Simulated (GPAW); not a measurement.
# TaC: what the settings do to the optical spectrum, part 2 of 2

Aim: to see which settings the spectrum of TaC depends on, and what each costs. The cell comes from an older database entry, whose edges can differ from later determinations, mostly by under a per cent.

GPAW 26.7.0; DFT, PBE, plane-wave PAW (GPAW data sets), scalar-relativistic, RPA, optical limit.

So far. Step 6 (Fewer bands): The conductivity's main peak above 1 eV stays at 8.81 eV, at about the same cost with the bands' step included (this step alone took 15 s, against 26 s). Step 6 (Fewer bands): The most distinct maxima of the Im ε (base run) lie at 4.84, 8.83 and 11.71 eV, the highest at 4.84 eV. 

The database entry behind the starting cell differs from later determinations by our own check (0.1 to 0.3 % short, probably kX units), so it need not match the best structure at ambient conditions.

### 8. Coarser mesh, 16×16×16

The spectrum is a sum over the zone, so the mesh is the first thing to converge.

This step: DFT, PBE, plane-wave PAW (GPAW data sets), scalar-relativistic, bands at fixed density (GPAW 26.7.0).

Input file nscf.py:

```python
from ase.dft.bandgap import bandgap
from gpaw import GPAW, FermiDirac

calc = GPAW('gs.gpw').fixed_density(kpts={'size': (16, 16, 16), 'gamma': True}, nbands=29, convergence={'bands': 23},
                                    occupations=FermiDirac(0.05), txt='nscf.txt')
print('gap (eV)', bandgap(calc, output=None)[0])
print('direct gap (eV)', bandgap(calc, direct=True, output=None)[0])
print('top band over the Fermi level (eV)', min(calc.get_eigenvalues(kpt=k)[22] for k in range(len(calc.get_ibz_k_points()))) - calc.get_fermi_level())
calc.write('full.gpw', mode='all')
```

Run with:

```sh
OMP_NUM_THREADS=1 python nscf.py
```

Numbers of over 12 decimals in the logs are rounded to 6 here.

The program printed:

```text
Diagonalizing LCAO Hamiltonian
Converting LCAO to pw mode
convergence criteria:
- Maximum integral of absolute [eigenst]ate change: 4e-08 eV^2 / valence electron
maximum number of iterations: 150

SCF iterations
|iter     |      energy | eigst |  dens |
|iter:   1||             | +2.79 |       |
|iter:   2||             | +0.64 |       |
|iter:   3||             | -1.37 |       |
|iter:   4||             | -3.27 |       |
|iter:   5||             | -5.20 |       |
|iter:   6||             | -6.98 |       |
|iter:   7||             | -8.02c|       |
SCF steps: 7
  __  _  _
 | _ |_)|_||  |
 |__||  | ||/\| - 26.7.0

Versions:
  Python: 3.12.14
  ASE:    3.29.0
  Numpy:  2.5.5
  Scipy:  1.18.1
  Libxc:  7.0.0

Input parameters:
  mode=PW(ecut=500.0),
  convergence={'bands': 23},
  gpts=array([18, 18, 18]),
  kpts=MonkhorstPack(size=(16, 16, 16), gamma=True),
  maxiter=150,
  nbands=29,
  occupations=Occupations(name='fermi-dirac', width=0.05, fixmagmom=False),
  parallel={},
  xc=XC(name='PBE')

--- standard output ---
gap (eV) 0.0
direct gap (eV) 0.0
top band over the Fermi level (eV) 28.760045
```

The job ended after 35 s (1 thread of Arm Neoverse V2, shared host; peak memory 0.19 GiB).

### 9. Dielectric function on the coarser mesh, 16×16×16

This step: DFT, PBE, plane-wave PAW (GPAW data sets), scalar-relativistic, RPA, optical limit (GPAW 26.7.0).

Input file df.py:

```python
from gpaw.response.df import DielectricFunction

df = DielectricFunction('full.gpw', frequencies={'type': 'nonlinear', 'domega0': 0.03, 'omega2': 8},
                        ecut=50,
                        eta=0.1,
                        nbands=23,
                        rate=0.05,
                        txt='df.txt')
for direction in ['x']:
    df.get_dielectric_function(xc='RPA', direction=direction, filename=f'df_{direction}.csv')
```

Run with:

```sh
OMP_NUM_THREADS=1 python df.py
```

The program printed:

```text
Using integrator: PointIntegrator
NonLinearFrequencyDescriptor(from 0.000 to 102.839 eV, 543 points)
Nonperiodic BCs:  [False False False]
Using integrator: PointIntegrator
NonLinearFrequencyDescriptor(from 0.000 to 102.839 eV, 543 points)
Nonperiodic BCs:  [False False False]
Using integrator: PointIntegrator

Calculating chi0 body with:
    Ground state adapter containing:
    Number of spins: 1
    Number of kpoints: 4096
    Number of irreducible kpoints: 145
    Number of completely occupied states: 8
    Number of partially occupied states: 11

[...]
Integral kind: spectral function wings

Calculating drude chi0 with:
    Number of frequency points:543
    Plasma frequency decay rate: 0.05 eV

    Ground state adapter containing:
    Number of spins: 1
    Number of kpoints: 4096
    Number of irreducible kpoints: 145
    Number of completely occupied states: 8
    Number of partially occupied states: 11

Symmetries of q_c:
    Direct symmetries (Uq -> q): 48
    Indirect symmetries (TUq -> q): 0
In total 48 allowed symmetries.

145 groups of equivalent kpoints. 96.4599609375% reduction.

Integral kind: intraband
Plasma frequency:
[[5.65-0.j 0.  +0.j 0.  -0.j]
 [0.  +0.j 5.65-0.j 0.  +0.j]
 [0.  -0.j 0.  +0.j 5.65-0.j]]
```

Run time: 10 s. Hardware: 1 thread; peak memory 0.23 GiB.

The sum runs over mesh points 0.15 Å⁻¹ apart with no interpolation, so peaks are partly noise of the mesh, and the Drude plasma energy, a sum over the Fermi surface, isn't converged.

The Im ε has structure finer than the step of the table below, so its rows give means over 0.25 eV, whole bins alone (the curve runs from 0.305 to 15.0 eV). Peaks (eV: height): base run 4.840: 15.0, 8.831: 10.00, 11.710: 5.63; dielectric function on the coarser mesh, 16×16×16 1.556: 11.4, 4.934: 16.9, 8.831: 10.5.

The runs together. Im ε against photon energy; means over each step:

| photon energy (eV) | base run | dielectric function on the coarser mesh, 16×16×16 |
| --- | --- | --- |
| 0.50 | 69.5 | 36.0 |
| 0.75 | 25.4 | 18.9 |
| 1.00 | 14.7 | 11.7 |
| 1.25 | 11.8 | 8.77 |
| 1.50 | 9.00 | 10.2 |
| 1.75 | 8.27 | 8.36 |
| 2.00 | 8.09 | 5.67 |
| 2.25 | 6.01 | 6.16 |
| 2.50 | 5.26 | 5.81 |
| 2.75 | 5.98 | 5.69 |
| 3.00 | 5.34 | 6.02 |
| 3.25 | 5.58 | 5.18 |
| 3.50 | 6.60 | 6.06 |
| 3.75 | 6.63 | 6.92 |
| 4.00 | 8.31 | 8.32 |
| 4.25 | 10.9 | 10.2 |
| 4.50 | 13.7 | 11.9 |
| 4.75 | 14.8 | 15.4 |
| 5.00 | 13.3 | 15.5 |
| 5.25 | 11.8 | 11.0 |
| 5.50 | 10.6 | 10.0 |
| 5.75 | 9.97 | 9.69 |
| 6.00 | 8.81 | 9.00 |
| 6.25 | 8.44 | 9.09 |
| 6.50 | 8.49 | 8.03 |
| 6.75 | 8.32 | 8.07 |
| 7.00 | 8.91 | 8.67 |
| 7.25 | 8.42 | 9.03 |
| 7.50 | 7.10 | 7.32 |
| 7.75 | 6.15 | 5.77 |
| 8.00 | 6.08 | 5.65 |
| 8.25 | 6.42 | 6.54 |
| 8.50 | 6.96 | 7.20 |
| 8.75 | 9.40 | 9.76 |
| 9.00 | 7.73 | 7.80 |
| 9.25 | 5.27 | 4.65 |
| 9.50 | 4.41 | 4.18 |
| 9.75 | 4.40 | 4.94 |
| 10.00 | 5.51 | 5.30 |
| 10.25 | 5.20 | 5.32 |
| 10.50 | 4.76 | 4.84 |
| 10.75 | 4.26 | 4.11 |
| 11.00 | 3.98 | 4.12 |
| 11.25 | 3.97 | 3.92 |
| 11.50 | 4.93 | 4.84 |
| 11.75 | 5.42 | 5.25 |
| 12.00 | 4.86 | 5.00 |
| 12.25 | 4.48 | 4.57 |
| 12.50 | 3.93 | 3.99 |
| 12.75 | 3.35 | 3.35 |
| 13.00 | 2.81 | 2.66 |
| 13.25 | 2.64 | 2.60 |
| 13.50 | 2.40 | 2.40 |
| 13.75 | 1.97 | 2.10 |
| 14.00 | 1.82 | 1.81 |
| 14.25 | 1.81 | 1.61 |
| 14.50 | 1.76 | 1.93 |
| 14.75 | 1.74 | 1.85 |

### 10. Outcome

| Item | Value |
| --- | --- |
| main peak of the optical conductivity above 1 eV, first axis | 8.81 eV |

The conductivity's main peak above 1 eV changes by under 1 % in “local-field cutoff, 15 eV” and “fewer bands”. The carriers' damping of 0.05 eV is typed, not computed; it shapes the response at the lowest energies. Spin-orbit coupling is left out although heavy atoms are present. The sum runs over mesh points, so small or evenly spaced maxima can still be ripples of the mesh. In this version of GPAW the matrix elements of the optical limit are incomplete, which can lower ε − 1 by up to a tenth where first-row anions or d states rule, and shift it by more in d metals. GPAW's carrier term has the form −ωp²/(ω + i·rate)², which damps like twice the rate and fails at low energy, so the curves leave the lowest energies out.

[Machine, clock and banner lines and Python warnings are left out of the logs.]

[Logs are printed without paths, hosts, clocks, repeated set-up lines and the standing remarks that a program may print on its own settings, such as how far it seeks lower states.]

[Hosts, paths, dates, database ids (printed as entryN), source tags and the programs' standing remarks are cut or masked in the printed files.]
